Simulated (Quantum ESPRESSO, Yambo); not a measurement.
BiOCl (P4/nmm), treated twice.

```xyz
6
Lattice="3.8855 0.0000 0.0000 0.0000 3.8855 0.0000 0.0000 0.0000 7.3489" Properties=species:S:1:pos:R:3 pbc="T T T"
Bi    1.9428    0.0000    2.4181
Bi    0.0000    1.9428    4.9308
Cl    0.0000    1.9428    1.0818
Cl    1.9428    0.0000    6.2671
O     0.0000    0.0000    3.6744
O     1.9428    1.9428    3.6744
```

The cell and positions come from the Crystallography Open Database and are kept as given unless a step says otherwise. Spin-orbit coupling is left out unless a run names it.

The first (Yambo, G0W0 on PBEsol, norm-conserving files, 4×4×2 mesh, 171 bands, screening to 122.5 eV, Godby-Needs plasmon pole) moved the gap on the mesh from 2.63 eV to 3.75 eV.

What gap does the second give (Yambo, one-shot Hartree-Fock on PBEsol, norm-conserving files, 4×4×2 mesh, 171 bands, static)?

9.84 eV, that is +6.09 eV from the first. Without screening, exchange opens the gap far too much.

A denser mesh or path gives a starting gap of 2.55 eV: the GW mesh misses a band edge, so its gaps are not the fundamental one.

The 4×4×2 mesh is coarse for this cell, which bears on the long-range parts of exchange and screening.

Measured cost of this study's runs, whether or not they are used above (BiClO, 6 atoms, cutoff 76 Ry), all on 4 MPI ranks of Arm Neoverse V2, shared host:

| program | run | level | k-mesh | bands | wall time |
| --- | --- | --- | --- | --- | --- |
| Quantum ESPRESSO's pw.x | SCF | PBEsol | 6×6×4 | – | 56 s |
| Quantum ESPRESSO's pw.x | states at fixed density | PBEsol | 4×4×2 | 367 | 2.5 min |

Each time is that of one step. Some steps read the files of earlier runs, which need not all be listed here.

[Paths, hosts, dates, memory and timing lines, banners, echoed tables and standing remarks are left out of the program output.]

[Logs are printed without paths, hosts, clocks, repeated set-up lines and the standing remarks that a program may print on its own settings, such as how far it seeks lower states.]

[Runs of the session that timed out or met a known fault of the program may be left out.]

[Hosts, paths, dates, database ids (printed as entryN), source tags and the programs' standing remarks are cut or masked in the printed files.]

[This study's Quantum ESPRESSO runs used version 7.5.]
